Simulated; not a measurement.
# The (110) face of SnP (12-atom slab): surface electronic structure, part 2 of 4

How far below the vacuum do the levels of the (110) face of SnP (12-atom slab) lie, and where along the normal do they sit?

DFT, PBEsol, plane-wave PAW, default files, scalar-relativistic (the session's first sound run).

So far, work function, upper face (eV): step 3 (relaxing the atoms) 4.29.

## Step 4: Layer-resolved bands, DOS and potential (continued)

A(k,E), total over k along the path and E. Zero: Fermi level.

Values in eV⁻¹, 12 rows by 16 columns, each cell a mean:
```
2.27 2.23 4.73 3.67 3.76 4.63 6.09 5.46 2.54 2.53 2.91 4.31 4.14 3.54 4.16 5.78
0.57 0.63 1.30 1.19 0.94 3.60 4.77 4.02 1.03 0.61 1.35 2.29 0.99 1.07 2.35 4.81
1.15 1.26 2.06 1.62 1.87 2.74 4.59 3.93 2.41 1.31 1.30 2.16 1.76 1.64 2.42 3.99
1.25 1.71 2.74 1.96 2.09 1.98 1.97 2.06 2.19 2.17 2.47 2.92 2.12 1.90 1.99 2.09
1.22 2.20 3.09 3.29 3.66 4.39 3.86 2.67 2.14 2.50 2.93 3.09 3.25 3.60 4.17 4.04
1.92 2.83 3.59 4.74 4.58 4.89 4.73 3.99 3.00 2.62 2.94 4.04 4.64 4.61 4.93 4.74
2.97 3.95 2.57 4.34 4.27 2.68 2.24 3.38 3.34 3.59 3.90 2.64 3.89 4.62 3.09 2.34
4.56 3.48 3.15 3.68 2.78 1.24 1.73 2.56 3.20 3.87 4.37 3.19 3.79 3.26 1.57 1.48
3.61 2.61 3.51 2.26 1.92 1.23 0.38 0.45 2.52 2.79 1.67 2.39 2.15 2.04 1.56 0.55
2.91 2.86 2.02 2.88 2.18 1.14 0.22 0.25 1.15 1.10 0.77 1.64 2.54 2.61 1.56 0.35
3.11 2.75 2.45 1.25 2.00 1.32 0.84 1.04 1.58 1.68 1.75 1.84 1.77 1.58 1.60 1.02
3.06 2.27 0.91 0.20 0.71 2.32 2.54 2.38 2.54 2.91 2.89 2.06 0.25 0.32 2.06 2.35
```
Columns: k along the path (Å⁻¹) from 0 to 4.30 (not evenly spaced); rows upwards: E (eV) from -7.7 to 2.87.

A(k,E), top over k along the path and E. Zero: Fermi level.

Ten even steps from '0' (0.02 eV⁻¹) to '9' (1.16 eV⁻¹), each cell a mean:
```
442268876657789969444434468866657789
112356333334599997333332576333334599
000012101002689983211012342001002689
000001100001476673100000111000001476
222224322223459984421112233222223459
110133422236644446333421235322236644
122247631254231114642223585621254231
223353253533432221455336733253533432
111443556667889953246686334556667889
223643567778777783423333545767778777
235344579776553357343354465579776553
235534476654324455545545644576654324
565653457531131124533446643457531131
677344654521202223455577444554521202
665435444331010001334453324434331010
652344333332100000233310122333332100
433344322222000000023100024322222000
333432233322100000011000131233322100
334322321221200000112101312321221200
455333100032221112222233223100032221
544331000013233333322443332000013233
211100000002334443445444310000002334
```
Columns: k along the path (Å⁻¹) from 0 to 4.30 (not evenly spaced); rows upwards: E (eV) from -7.7 to 2.87.

A(k,E), middle over k along the path and E. Zero: Fermi level.

Ten even steps from '_' (0.02 eV⁻¹) to '@' (1.16 eV⁻¹), each cell a mean:
```
----::..++++@@==----******##%%%%++**========--++--==++%%==----******##%%
--::....========--==::==++######**@@::::::::::..++==++--==--==::==++####
________..::....--..__::****++++**--....______..::==--__..--..__::****++
__________....__..____::==**====**==..__________........__..____::==**==
........::==--::::::----::==******--==::..__....::--==--::::::----::==**
....__..--..::::::::::..::::****==::::==----::..::::..::::::::::..::::**
....::::--::..............--......--....--------==--................--..
......----==::::::--....--==::::....::......::======::..::::--....--==::
..__..::::==**======++**%%++======--::::::..::::..::##++======++**%%++==
....::--::==##++++++**@@****####==--==::::::::::--==**%%++++++**@@****##
..::--::**====******##******====++==--++==------==**==++******##******==
::----++==::--****##++==++::----======--++**++++**------****##++==++::--
**++++%%::::--++**++==::..--....==++==----======++----==++**++==::..--..
++++##::::--++====++::......====--++========++##------======++::......==
==++**==--++==++++--::..__::......--------==%%**==--++====++--::..__::..
****::--++++==--::--::::::__________==----++--..----::::--::--::::::____
++----::++==--......----____________..==++--______--==::......----______
--::--++::..::--==--::..::____________....______::....::--==--::..::____
======::....--==--==......__________..::::..__........--==--==......____
::::--::::==--____..==......____..::......::--::....----____..==......__
========++::________::--....------::......::::::::==--________::--....--
++==--::..____________----::........::--==--::--==--____________----::..
```
Columns: k along the path (Å⁻¹) from 0 to 4.30 (not evenly spaced); rows upwards: E (eV) from -7.7 to 2.87.

Peaks of A(k,E) at the labelled points: for each region the eleven nearest the zero at most, each over 6 % of that point's highest, and the highest may be left out; weight and spread sum the levels within three half widths or 0.3 eV, so near peaks share levels. Peaks of the spectral function, the first 40 of 152 rows:

```
point  weight on  E (eV)  A (1/eV)  weight near the peak  rms spread of levels (eV)
(½,0)      total      -4      4.33                     5                      0.315
(½,0)      total   -3.78     4.313                     5                      0.307
(½,0)      total   -3.22     5.147                     5                      0.238
(½,0)      total   -2.36     2.265                     2                      0.289
(½,0)      total    -1.8     2.094                     2                      0.289
(½,0)      total   -0.88     1.923                     1                          0
(½,0)      total    0.02     1.932                     1                          0
(½,0)      total     0.7     1.898                     1                          0
(½,0)      total    2.18     2.159                     2                      0.261
(½,0)        top   -4.22     0.862                 1.058                      0.334
(½,0)        top   -3.76     0.831                 1.245                      0.388
(½,0)        top   -3.22     0.812                 0.878                      0.252
(½,0)        top   -2.36     0.449                 0.408                      0.289
(½,0)        top    -1.8     0.417                 0.408                      0.289
(½,0)        top   -0.88     0.429                 0.231                          0
(½,0)        top       0     0.355                 0.182                          0
(½,0)        top     0.7     0.356                 0.189                          0
(½,0)        top    2.74      0.63                 0.821                      0.301
(½,0)     middle   -4.72     0.948                 0.955                      0.309
(½,0)     middle   -3.22     0.927                 0.819                      0.201
(½,0)     middle   -2.38     0.326                 0.262                      0.288
(½,0)     middle    -1.8     0.271                 0.262                      0.288
(½,0)     middle   -0.88      0.26                 0.132                          0
(½,0)     middle    0.02     0.316                 0.167                          0
(½,0)     middle     0.7     0.294                 0.153                          0
(½,0)     middle    2.18     0.463                 0.361                      0.248
    Γ      total    -3.7     3.726                     6                      0.405
    Γ      total   -3.16     5.563                     5                       0.28
    Γ      total   -2.36     5.672                     6                      0.281
    Γ      total   -1.52     5.218                     6                      0.356
    Γ      total   -0.68     2.621                     2                      0.194
    Γ      total    0.14     2.154                     1                          0
    Γ      total    0.74     2.077                     2                      0.302
    Γ      total    1.94     2.609                     3                      0.249
    Γ      total    2.56     3.717                     4                      0.305
    Γ        top   -5.36      0.61                 0.485                      0.229
    Γ        top   -4.42     0.564                 0.447                      0.197
    Γ        top   -3.18     0.965                 0.802                      0.253
    Γ        top   -2.12     1.204                 1.207                      0.263
    Γ        top   -1.38     0.919                 0.934                      0.311
```

The DOS has structure finer than the step of the table below, so its rows give means over 1 eV, whole bins alone (the curve runs from -23.4 to 2.58 eV). Peaks (eV: height): total -21.4: 209; P 3p -3.2: 4.56, -2.6: 5.34, -1.8: 5.88, 0.7: 3.08; Sn 5p -10.4: 1.87, -3.2: 2.58, 0.7: 2.03, 2.5: 5.32; Sn 5s -7.5: 3.36, -6.9: 2.84, -6.2: 1.85, 0.7: 1.44; P 3s -10.4: 4.95, -10.1: 4.84, -6.2: 0.977, 2.4: 0.830.

The DOS by E, zero at the Fermi level; means over each step; values in states/eV/cell:

```
E (eV)    total     P 3p    Sn 5p    Sn 5s    P 3s    Sn 4d
   -22     20.7   0.0476  0.00671   6.8e-4  0.0280     20.7
   -21     39.3   0.0668  0.00984   9.2e-4  0.0267     39.2
   -20        0        0        0        0       0        0
   -19        0        0        0        0       0        0
   -18        0        0        0        0       0        0
   -17        0        0        0        0       0        0
   -16        0        0        0        0       0        0
   -15        0        0        0        0       0        0
   -14        0        0        0        0       0        0
   -13    0.744   0.0278    0.100    0.272   0.341   2.9e-4
   -12     2.43    0.145    0.550    0.619    1.11  0.00364
   -11     4.68    0.202     1.17    0.676    2.59   0.0184
   -10     4.15   0.0781    0.835    0.320    2.87   0.0292
    -9  0.00609  0.00230   3.9e-4  0.00271  6.5e-4        0
    -8     3.25     1.17    0.187     1.67   0.210  0.00592
    -7     4.86     1.52    0.356     2.35   0.608  0.00938
    -6     2.61    0.833    0.265    0.941   0.549  0.00608
    -5     3.60     1.66     1.16    0.459   0.293  0.00633
    -4     5.34     2.80     1.84    0.393   0.250   0.0118
    -3     7.34     4.38     2.31    0.317   0.238   0.0197
    -2     7.72     5.03     1.98    0.358   0.237   0.0234
    -1     5.35     3.25     1.30    0.529   0.158   0.0155
     0     3.99     1.58     1.30    0.771   0.201  0.00670
     1     4.11     1.59     1.26    0.769   0.303  0.00680
     2     5.79    0.985     3.33    0.235   0.592  0.00503
```

Simulated valence spectra by photon energy, shown to 13 eV, since a deeper line would dwarf them at some energies; the 100 % can be that line's tail at the edge; this run's widths, added to any smearing of the DOS itself: Gaussian 0.3 eV, Lorentzian 0.05 eV. Table of intensity by binding energy, zero at the Fermi level; values in % of the maximum within 13 eV:

```
binding energy (eV)  21.2 eV  100 eV  400 eV  1486.7 eV  5414.7 eV
               -1.0    0.420   0.421   0.363      0.294      0.285
               -0.5    0.934   0.864   0.722      0.589      0.636
                0.0     27.5    22.2    18.7       16.4       20.3
                0.5     38.4    34.9    28.2       23.4       28.7
                1.0     54.9    52.9    39.3       27.2       29.5
                1.5     91.4    93.8    64.3       37.5       33.9
                2.0     93.6    92.1    64.2       38.5       34.3
                2.5     88.7    79.0    58.2       37.8       34.8
                3.0     79.8    65.4    50.9       35.4       33.8
                3.5     75.9    58.5    47.0       34.4       34.2
                4.0     64.0    49.5    40.7       31.8       33.4
                4.5     44.5    33.8    30.4       26.0       29.2
                5.0     34.9    31.3    28.9       26.0       30.3
                5.5     16.3    20.8    19.9       19.0       24.1
                6.0     14.3    28.4    27.8       27.8       37.4
                6.5     15.7    34.4    33.7       34.4       48.8
                7.0     25.0    50.6    50.7       53.3       79.8
                7.5     24.6    47.9    50.4       55.6       88.9
                8.0     12.6    22.6    25.0       28.3       46.6
                8.5     2.14    3.82    4.10       4.50       6.94
                9.0    0.452    1.06    1.16       1.20       1.29
                9.5     1.54    5.42    5.17       4.81       4.51
               10.0     25.4    71.9    72.8       72.3       70.3
               10.5     41.4    91.2    94.4       96.5       98.0
               11.0     21.2    40.5    49.2       58.0       65.9
               11.5        -    28.7    34.6       40.6       48.1
               12.0        -    20.8    25.9       31.2       38.7
               12.5        -    12.8    17.2       21.6       28.1
```

Maxima picked by a test of local sharpness, so broad peaks and shoulders can be missing; peaks within 0.45 eV of a curve's cut are left out. Valence peaks, by row, the first 40 of 51 rows:

```
photon energy (eV)  binding energy (eV)  height (% of the maximum within 13 eV)  main shell  its share (%)
              21.2                 10.4                                   42.86       Sn 5p          70.81
              21.2                 7.55                                   24.78        P 3p           72.8
              21.2                  6.9                                   25.88        P 3p          65.74
              21.2                 6.25                                   16.38        P 3p          62.49
              21.2                 3.95                                   64.42       Sn 5p          53.55
              21.2                 3.25                                    87.4       Sn 5p          50.06
              21.2                 2.65                                   92.86        P 3p          54.13
              21.2                 1.85                                     100        P 3p          60.07
              21.2                  0.2                                    42.7       Sn 5p           58.9
               100                 21.4                                    4183       Sn 4d          99.88
               100                10.35                                   99.07        P 3s          91.53
               100                 7.55                                   48.38        P 3p           49.9
               100                  6.9                                   53.12        P 3p          46.76
               100                 6.25                                   34.38        P 3p          42.54
               100                  3.2                                   70.83        P 3p          87.59
               100                  2.6                                   81.92        P 3p           90.3
               100                  1.8                                     100        P 3p          90.85
               100                  0.2                                    35.2        P 3p          75.42
               400                 21.4                                    7578       Sn 4d          99.95
               400                10.35                                     100        P 3s          84.14
               400                  7.5                                   50.69       Sn 5s          48.91
               400                  6.9                                   52.74       Sn 5s          44.19
               400                 6.25                                    34.5       Sn 5s          35.79
               400                 3.25                                   55.06        P 3p          66.73
               400                  2.6                                    60.2        P 3p          71.46
               400                  1.8                                   69.29        P 3p           73.8
               400                  0.2                                   29.69        P 3p          48.87
              1487                21.45                                    8072       Sn 4d          99.97
              1487                 10.4                                     100        P 3s           76.1
              1487                  7.5                                   55.95       Sn 5s          71.37
              1487                  6.9                                   54.95       Sn 5s          63.21
              1487                 6.25                                   35.81       Sn 5s          52.86
              1487                  4.9                                   26.34       Sn 5p          35.33
              1487                  4.1                                   32.08       Sn 5p          44.09
              1487                 3.25                                   38.97       Sn 5p          46.01
              1487                 2.65                                   39.02       Sn 5p          44.43
              1487                 1.85                                   41.18       Sn 5p          38.17
              1487                 0.85                                   28.57       Sn 5p           33.8
              1487                  0.2                                   25.99       Sn 5s          36.06
              5415                21.45                                    2861       Sn 4d          99.92
```

The planar mean, electrostatic potential oscillates, so the rows of the table below give means over windows of 2.73 Å about each position, cut where the curve ends. Its maxima inside the range that stand out by 2 % of the span (Å: eV): 7.8: 0.968, 10.6: 1.56, 13.3: 1.53, 15.9: 1.56, 18.7: 0.968. Its minima: 6.5: -8.50, 9.3: -8.68, 11.9: -8.49, 14.6: -8.49, 17.3: -8.68, 20.1: -8.50.

From the Fermi level. Table of planar mean, electrostatic potential by z; means over each step:

```
z (Å)  planar mean, electrostatic potential (eV)
 1.36                                       4.24
 4.09                                       3.89
 6.82                                      -3.84
 9.55                                      -3.84
12.28                                      -3.86
15.01                                      -3.82
17.74                                      -4.08
20.47                                      -3.01
23.20                                       4.20
25.93                                       4.24
```

Shapes are the site's partial DOS without matrix elements, which overweights lines from ligand s bands. Intensity against emission energy less the core level's binding energy, zero at the Fermi level; read off at these points; values in % of the unpolarised maximum:

```
emission energy less the core level's binding energy (eV)  P K-beta  P K-beta, E along x  P K-beta, E along y  P K-beta, E along z  P L2,3
                                                      -23     0.229                0.229                0.230                0.228  0.0126
                                                      -22      1.12                 1.11                 1.12                 1.12   0.641
                                                      -21      1.25                 1.25                 1.26                 1.23   0.633
                                                      -20     0.291                0.292                0.293                0.288  0.0185
                                                      -19     0.233                0.233                0.233                0.231  0.0188
                                                      -18     0.246                0.246                0.246                0.244  0.0233
                                                      -17     0.281                0.281                0.282                0.279  0.0313
                                                      -16     0.336                0.336                0.337                0.335  0.0453
                                                      -15     0.424                0.423                0.425                0.424  0.0741
                                                      -14     0.606                0.600                0.603                0.614   0.242
                                                      -13      1.47                 1.42                 1.43                 1.55    9.76
                                                      -12      3.56                 3.47                 3.51                 3.71    30.2
                                                      -11      4.74                 4.65                 4.70                 4.86    69.7
                                                      -10      3.51                 3.48                 3.52                 3.52    75.9
                                                       -9      5.08                 4.99                 5.11                 5.14    1.81
                                                       -8      23.4                 23.0                 23.8                 23.5    5.76
                                                       -7      31.5                 32.8                 33.0                 28.7    16.5
                                                       -6      24.8                 25.1                 25.7                 23.6    14.9
                                                       -5      38.9                 39.0                 39.7                 37.8    8.31
                                                       -4      63.2                 63.8                 64.0                 61.9    6.66
                                                       -3      88.6                 89.5                 88.5                 87.9    6.35
                                                       -2      99.9                  101                 98.6                  100    6.35
                                                       -1      68.3                 66.7                 65.3                 72.7    4.34
                                                        0      23.8                 23.3                 22.5                 24.6    2.49
                                                        1      5.10                 5.00                 4.88                 5.25  0.0489
```

Wall times in the study that this comes from, which may hold more runs than are used here (SnP, cutoff 420 eV), on shared hosts:

| run | level | atoms | k-mesh | hardware | runs | wall time |
| --- | --- | --- | --- | --- | --- | --- |
| SCF | PBEsol | 2 | 8×8×8 | 8 threads of Arm Neoverse V1 | 1 | 0.75 s |
| relaxation of atoms | PBEsol | 12 | 8×8×1 | 8 threads of Arm Neoverse V1 | 1 | 39 s |
| SCF, states at listed k-points and DOS | PBEsol | 12 | 10×10×1 | 4 threads of Arm Neoverse V1 | 1 | 78 s |
| SCF and bands | PBEsol, spin-orbit | 12 | 10×10×1 | 4 threads of Arm Neoverse V1 | 2 | 19 to 23 min each |

(Continued in part 3 of 4.)

[Logs are printed without paths, hosts, clocks, repeated set-up lines and the standing remarks that a program may print on its own settings, such as how far it seeks lower states.]

[Hosts, paths, dates, database ids (printed as entryN), source tags and the programs' standing remarks are cut or masked in the printed files.]

[Maps of the electrostatic potential energy from the program leave out the sawtooth potential of an applied field or a dipole correction, so their vacuum need not be flat; work functions include it.]
